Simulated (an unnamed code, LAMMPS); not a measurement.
## A frame of liquid aqueous ZnCl2 from 298 K (333 atoms): geometry optimisation

Aim: bring a frame of liquid aqueous ZnCl2 from 298 K (333 atoms) to a nearby minimum of the energy and see what moves.

Main program and level: unnamed code; Kohn-Sham DFT, PBE, PAW (set soft_2), plane waves.

## Step 1: The starting structure

The cell holds 333 atoms: 109 O, 218 H, 2 Zn and 4 Cl. Its edges and angles: a = 14.933 Å, b = 14.933 Å, c = 14.933 Å, α = 90.0°, β = 90.0°, γ = 90.0°. 109 H2O, 2 Zn2+, 4 Cl- placed at random, at 1.11 g/cm³; overlaps pushed apart, then 10 ps at 398 K with divalent ions of Li, Roberts, Chakravorty and Merz (J. Chem. Theory Comput. 9, 2733 (2013)); Joung-Cheatham ions (J. Phys. Chem. B 112, 9020 (2008)); SPC/E water (Berendsen, Grigera and Straatsma, J. Phys. Chem. 91, 6269 (1987)). Snapshot after 20 ps at 298 K and fixed volume.

Limits known from the start: The network of contacts between molecules at the start is that of the classical potential that made the cell. The functional has no dispersion term, which matters for the binding between molecules or layers. The density was typed from a rule of thumb and may lie off the real one at this temperature. The Brillouin zone is sampled at Γ only, in a cell whose shortest periodic width is 15 Å.

## Step 2: How the cell was made

A classical potential supplies the starting structure, since it reaches far longer times than DFT.

This step: classical MD, divalent ions of Li, Roberts, Chakravorty and Merz (J. Chem. Theory Comput. 9, 2733 (2013)); Joung-Cheatham ions (J. Phys. Chem. B 112, 9020 (2008)); SPC/E water (Berendsen, Grigera and Straatsma, J. Phys. Chem. 91, 6269 (1987)) (LAMMPS 22 Jul 2025 - Update 4).

in.lmp reads:

```
# liquid aqueous ZnCl2
units real
atom_style full
boundary p p p
bond_style harmonic
angle_style harmonic
dihedral_style opls
improper_style harmonic
special_bonds lj 0 0 0.5 coul 0 0 0.75
read_data data.lmp
neigh_modify delay 0 every 1 check yes one 4000
comm_modify cutoff 12.0
timestep 0.5
thermo_style custom step time temp pe press density
thermo_modify norm yes
# push overlapping molecules apart
pair_style soft 2.6
pair_coeff * * 0.0
variable a equal ramp(1,60)
fix ad all adapt 1 pair soft a * * v_a
velocity all create 398 294198 mom yes dist gaussian
fix lim all nve/limit 0.03
fix lan all langevin 398 398 50 294199 zero yes
thermo 1000
run 3000 post no
unfix ad
pair_style lj/cut/coul/long 9.0
pair_modify mix arithmetic tail yes
pair_coeff 1 1 0.1553 3.1660   # O
pair_coeff 2 2 0.0000 1.0000   # H
pair_coeff 3 3 0.0035 2.2736   # Zn
pair_coeff 4 4 0.0128 4.8305   # Cl
kspace_style pppm 1.0e-4
thermo 100
# [... 17 lines left out ...]
compute msd all msd com yes
thermo 5000
fix md all nvt temp 298 298 100
run 20000 post no
print "== T298: mean square displacement over the hold $(c_msd[4]:%.2f) A^2"
unfix md
uncompute msd
write_dump all custom T298.dump id type xs ys zs modify sort id
```

Command:

```sh
lmp -in in.lmp -log none -nocite
```

Numbers of over 12 decimals in the logs are rounded to 6 here.

Log:

```text
LAMMPS (22 Jul 2025 - Update 4)
Reading data file ...
  orthogonal box = (0 0 0) to (14.93349 14.93349 14.93349)
  333 atoms
  orthogonal box = (0 0 0) to (14.93349 14.93349 14.93349)
  218 bonds
  109 angles
   Step          Time           Temp          PotEng         Press         Density
         0   0              398            0.21710934     9558.5359      1.1149998
      1000   500            395.7104       0.83339893     27766.804      1.1149998
      2000   1000           371.39212      0.86457369     46503.075      1.1149998
      3000   1500           396.32952      0.76896746     45968.597      1.1149998
[... 29 lines left out ...]
   Step          Time           Temp          PotEng         Press         Density
[... 4 lines left out ...]
   Step          Time           Temp          PotEng         Press         Density
[... 2 lines left out ...]
     25000   24000          319.21319     -7.6091648     -583.41919      1.1149998
     30000   29000          287.19077     -7.5950966      682.86564      1.1149998
     35000   34000          263.99028     -7.6217653     -892.32752      1.1149998
     37000   36000          285.99774     -7.6154859      165.44414      1.1149998
== T298: mean square displacement over the hold 19.84 A^2
```

The input also reads data.lmp (atoms, bonds and types; not printed here).

## Step 3: Single point at the start

The forces at the start show how far the geometry lies from a minimum of this functional.

input.yaml reads:

```yaml
crystal:
  lattice:
    - [14.93349, 0.0, 0.0]
    - [0.0, 14.93349, 0.0]
    - [0.0, 0.0, 14.93349]
  atoms:
    - { symbol: O, position: [0.74034, 0.79899, 0.42014] }
    - { symbol: H, position: [0.73462, 0.86378, 0.40422] }
    - { symbol: H, position: [0.6833, 0.77774, 0.44804] }
    - { symbol: O, position: [0.41957, 0.49079, 0.54286] }
    - { symbol: H, position: [0.45756, 0.4651, 0.59166] }
    - { symbol: H, position: [0.45799, 0.5053, 0.48997] }
    - { symbol: O, position: [0.38545, 0.0603, 0.17596] }
    - { symbol: H, position: [0.33466, 0.08494, 0.21198] }
    - { symbol: H, position: [0.41415, 0.00988, 0.2094] }
    - { symbol: O, position: [0.70152, 0.44203, 0.62902] }
    - { symbol: H, position: [0.68475, 0.50502, 0.64438] }
    - { symbol: H, position: [0.75608, 0.4423, 0.5902] }
    - { symbol: O, position: [0.31812, 0.23802, 0.77616] }
    - { symbol: H, position: [0.33301, 0.26282, 0.83655] }
    - { symbol: H, position: [0.37464, 0.22725, 0.7419] }
    - { symbol: O, position: [0.27353, 0.4591, 0.3134] }
    - { symbol: H, position: [0.28958, 0.52278, 0.30032] }
    - { symbol: H, position: [0.31117, 0.41842, 0.27582] }
    - { symbol: O, position: [0.83826, 0.45768, 0.83794] }
    - { symbol: H, position: [0.81498, 0.50794, 0.80031] }
    - { symbol: H, position: [0.79586, 0.40596, 0.8348] }
    - { symbol: O, position: [0.1832, 0.75971, 0.41492] }
    - { symbol: H, position: [0.18318, 0.82628, 0.4076] }
    - { symbol: H, position: [0.24444, 0.73923, 0.43268] }
    - { symbol: O, position: [0.42086, 0.66049, 0.72904] }
    - { symbol: H, position: [0.38695, 0.68333, 0.78208] }
    - { symbol: H, position: [0.44185, 0.59807, 0.74117] }
    - { symbol: O, position: [0.15792, 0.58721, 0.94798] }
    - { symbol: H, position: [0.1975, 0.636, 0.92482] }
    - { symbol: H, position: [0.13888, 0.60171, 0.01052] }
    - { symbol: O, position: [0.482, 0.49362, 0.77433] }
    - { symbol: H, position: [0.53648, 0.52719, 0.79405] }
    [... 295 atom lines left out ...]
    - { symbol: Zn, position: [0.95597, 0.44366, 0.88136] }
    - { symbol: Zn, position: [0.20028, 0.42003, 0.42063] }
    - { symbol: Cl, position: [0.06915, 0.11662, 0.10988] }
    - { symbol: Cl, position: [0.21997, 0.74833, 0.10087] }
    - { symbol: Cl, position: [0.54743, 0.53717, 0.38112] }
    - { symbol: Cl, position: [0.92537, 0.10227, 0.39775] }
kpoints:
  mp_grid: { grid: [1, 1, 1] }
hamiltonian:
  xc: pbe
scf:
  occupations: { method: fixed }
output:
  forces: true
  stress: true
  populations: intrinsic
  dos:
    method: { smearing: { sigma: 0.08 } }
    de: 0.1
    projected: { site_lists: { Cl: [Cl], H: [H], O: [O], Zn: [Zn] } }
  eigenvalues: true
```

Command:

```sh
dft run input.yaml --threads 4 --pin off --max-ram 8192MiB --backend cpu --events-out ev --progress --plain --runs-dir out
```

Log:

```text
Engine: dft, aarch64-unknown-linux-gnu
Pseudopotentials: kind: paw
Pseudopotential: O, paw, valence charge 6, recommended cutoff 420 eV (normal), O.paw
Pseudopotential: H, paw, valence charge 1, recommended cutoff 420 eV (normal), H.paw
Pseudopotential: Zn, paw, valence charge 12, recommended cutoff 420 eV (normal), Zn.paw
Pseudopotential: Cl, paw, valence charge 7, recommended cutoff 420 eV (normal), Cl.paw
[... 5 lines on functional and potentials left out ...]
Crystal: 333 atoms, lattice volume = 3330.305 Å³
Basis set: ecut = 420 eV, 65117 PW (Γ), exchange–correlation on 200×200×200 points (8 copies of the dense FFT grid, shifted against one another)
Bands: 795, of which v1, the nominal top of the filled ones, is band 462 counted from 1 (461 counted from 0)
Symmetry: 1 space group operations
Space group: P1 (ITA 1), of the structure as read, at distance tolerance 1.5e-4 Å
k-points: 1
[... 9 lines on functional and potentials left out ...]
Initial density: superposition of atomic densities (neutral atoms: chi_scale 0, normalization atom), corrected by the library's trained network
Initial wavefunctions: pseudopotential atomic-orbital guess
Functional: x = pbe(κ = 0.804, μ = 0.219515), c = pbe(β = 0.066725)
SCF iter   1: F=—  HF=-76315.467620 eV  |F-HF|=—  |Δ(HF+E_count)|=         —  Δρ=3.02e-3  dr2=4.71e-1  ethr=1.77e-3  ⟨swp⟩=4.0  Hψ=2727  notcnv=0  defer=326
preconditioner: auto → Resta (q_TF=auto, 2.203 Å⁻¹)  ε∞=2.2  [insulator: Δε(μ)=3.350 eV  Ē_g=17.544 eV  n_scr=618 (ndim 8)  ℏωp=19.6 eV  f_vac=0.264  ε∞_Penn≈2.2]
SCF iter   2: F=—  HF=-76315.272402 eV  |F-HF|=—  |Δ(HF+E_count)|=   1.95e-1  Δρ=1.57e-3  dr2=1.15e-1  ethr=5.10e-5  ⟨swp⟩=2.0  Hψ=1136  notcnv=0  defer=331
SCF iter   3: F=—  HF=-76315.200056 eV  |F-HF|=—  |Δ(HF+E_count)|=   7.23e-2  Δρ=7.87e-4  dr2=2.91e-2  ethr=1.24e-5  ⟨swp⟩=3.0  Hψ=895  notcnv=0  defer=331
SCF iter   4: F=—  HF=-76315.190904 eV  |F-HF|=—  |Δ(HF+E_count)|=   9.15e-3  Δρ=2.36e-4  dr2=1.90e-3  ethr=3.15e-6  ⟨swp⟩=2.0  Hψ=1271  notcnv=0  defer=331
SCF iter   5: F=—  HF=-76315.190883 eV  |F-HF|=—  |Δ(HF+E_count)|=   2.10e-5  Δρ=1.13e-4  dr2=3.58e-4  ethr=2.06e-7  ⟨swp⟩=2.0  Hψ=932  notcnv=0  defer=331
SCF iter   6: F=—  HF=-76315.190855 eV  |F-HF|=—  |Δ(HF+E_count)|=   2.81e-5  Δρ=3.80e-5  dr2=3.46e-5  ethr=3.88e-8  ⟨swp⟩=3.0  Hψ=922  notcnv=0  defer=326
SCF iter   7: F=—  HF=-76315.185900 eV  |F-HF|=—  |Δ(HF+E_count)|=   4.96e-3  Δρ=1.18e-5  dr2=3.72e-6  ethr=3.75e-9  ⟨swp⟩=3.0  Hψ=938  notcnv=0  defer=326
SCF iter   8: F=—  HF=-76315.185901 eV  |F-HF|=—  |Δ(HF+E_count)|=   1.71e-6  Δρ=6.34e-6  dr2=1.02e-6  ethr=4.02e-10  ⟨swp⟩=3.0  Hψ=950  notcnv=0  defer=326
SCF iter   9: F=-76315.185901 eV  HF=-76315.185901 eV  |F-HF|=1.68e-8  |Δ(HF+E_count)|=   4.09e-8  Δρ=1.52e-6  dr2=7.21e-8  ethr=1.08e-11  ⟨swp⟩=15.0  Hψ=6279  notcnv=0
SCF 1 converged in 9 iterations: F = -76315.185901 eV  dr2 = 7.21e-8
  greatest PAW one-centre occupation: 0.995 electrons in one spin orbital (limit 2), on the Zn atom at site 328 (counted from 0), in its partial waves of l = 2
SCF converged after 9 iterations
Free energy (F): -76315.185901 eV
Harris-Foulkes:  -76315.185901 eV  (|F-HF|=1.68e-8)
Internal energy: -76315.185901 eV  (E = F + TS)
E sigma→0 (E₀):  -76315.185901 eV
Fermi energy:    -0.816644 eV
--- Per-component energies (eV) ---
  E_band       = -8454.861405
  E_kinetic    = 22929.458714
  E_local      = -79958.164067  (includes V_loc(G=0)·N_el)
  E_nonlocal   = 6973.500721
  E_hartree    = 29873.569882
  E_xc         = -10595.094435
  E_vxc        = -13235.275712  (∫ρ·V_xc dr)
  E_paw        = -23714.401776  (= ΣΔE_a)
  E_vpaw       = -4911.554367  (= ΣTr[D̂ρ^β])
  E_aug_tail   = 0.020225  (compensation charges beyond the density's cutoff)
  E_ewald      = -21824.075164
  E_smearing   = -0.000000  (= −TS)
  E_closure    = -0.000000  (closes the sum)
  Σ components = -76315.185901   (vs F -76315.185901, Δ=0.00e0)
--- Forces (eV/Å), atoms counted from 1 ---
  atom   1  O     -0.51591950     0.57418083    -0.38983438
  atom   2  H      0.12532788    -0.64314265     0.27177846
  atom   3  H      0.42155192     0.11187926    -0.01708199
  atom   4  O      0.19806309     0.51429516    -0.35914990
  atom   5  H     -0.34008931    -0.07426020    -1.11672390
  atom   6  H      0.07765335    -0.27322955     0.94826568
  atom   7  O      0.09709214    -0.45827114     0.09871489
  atom   8  H     -0.11084334    -0.30998458    -0.00218930
  atom   9  H     -0.03174992     0.62111739    -0.36736864
  atom  10  O      0.04197203     0.36430388    -0.61593022
  atom  11  H      0.50409387    -0.70907674    -0.51099049
  atom  12  H     -0.90615054     0.36850658     0.91384339
  atom  13  O      0.40320830    -0.12135492    -0.27994530
  atom  14  H      0.46225032    -0.13272210    -0.39221945
[...]
atom 332  Cl     0.03543435     0.47700411     0.29580641
  atom 333  Cl    -0.01657663     0.15428012     0.03011520
  max |Σ_I F_I| component: 8.51e-5 eV/Å
--- Stress (GPa, compression-positive) ---
       -1.049970      -0.147445       0.115304
       -0.147445      -1.267974      -0.227057
        0.115304      -0.227056      -0.667118
  P = ⅓ Tr σ = -0.9950 GPa (-9.950 kbar)
--- Band table (eV) ---
  k-point 0: bands = ["-22.0544", "-21.8912", "-21.8487", "-21.7975", [... 779 levels ...], "11.4283", "11.4552", "11.4605", "11.4940", "11.5168", "11.5233", "11.5504", "11.5610", "11.5778", "11.5975", "11.6094", "11.6326"]
--- intrinsic populations: 333 sites ---
  site symbol       q [e]
     0      O      6.7428
     1      H      0.6176
     2      H      0.6246
[...]
332     Cl      7.5249
  spilling = -0.000000 (of n_electrons = 924.000000)
```

Run time: 2.9 min. Hardware: 4 threads of Arm Neoverse V1, shared host; peak memory 5.3 GiB.

Read from the output:

* free energy: -76315.1859 eV
* free energy per atom: -229.1747 eV/atom
* SCF cycles: 9
* pressure: -0.995 GPa
* r.m.s. force component: 0.5869 eV/Å
* longest force: 3.518 eV/Å
* Fermi energy: -0.8166 eV
* gap (highest filled to lowest empty level): 2.876 eV

The r.m.s. force component of 0.59 eV/Å and the pressure of -1.00 GPa set the starting point.

Neighbours are counted within 1.21 Å (H-O), 2.48 Å (O-Zn).

Length of the force by element and coordination:

| element | coordination | atoms | mean length of the force (eV/Å) | spread | least | most |
| --- | --- | --- | --- | --- | --- | --- |
| Cl | all | 4 | 0.479 | 0.206 | 0.158 | 0.723 |
| H | all | 218 | 0.910 | 0.299 | 0.275 | 1.53 |
| O | all | 109 | 0.915 | 0.670 | 0.0926 | 3.52 |
| O | 2 | 97 | 0.722 | 0.343 | 0.0926 | 2.21 |
| O | 3 | 12 | 2.48 | 0.621 | 1.46 | 3.52 |
| Zn | all | 2 | 1.10 | 0.528 | 0.570 | 1.63 |

(Continued in part 2 of 2.)

[Logs are printed without paths, hosts, clocks, repeated set-up lines and the standing remarks that a program may print on its own settings, such as how far it seeks lower states.]

[Hosts, paths, dates, database ids (printed as entryN), source tags and the programs' standing remarks are cut or masked in the printed files.]
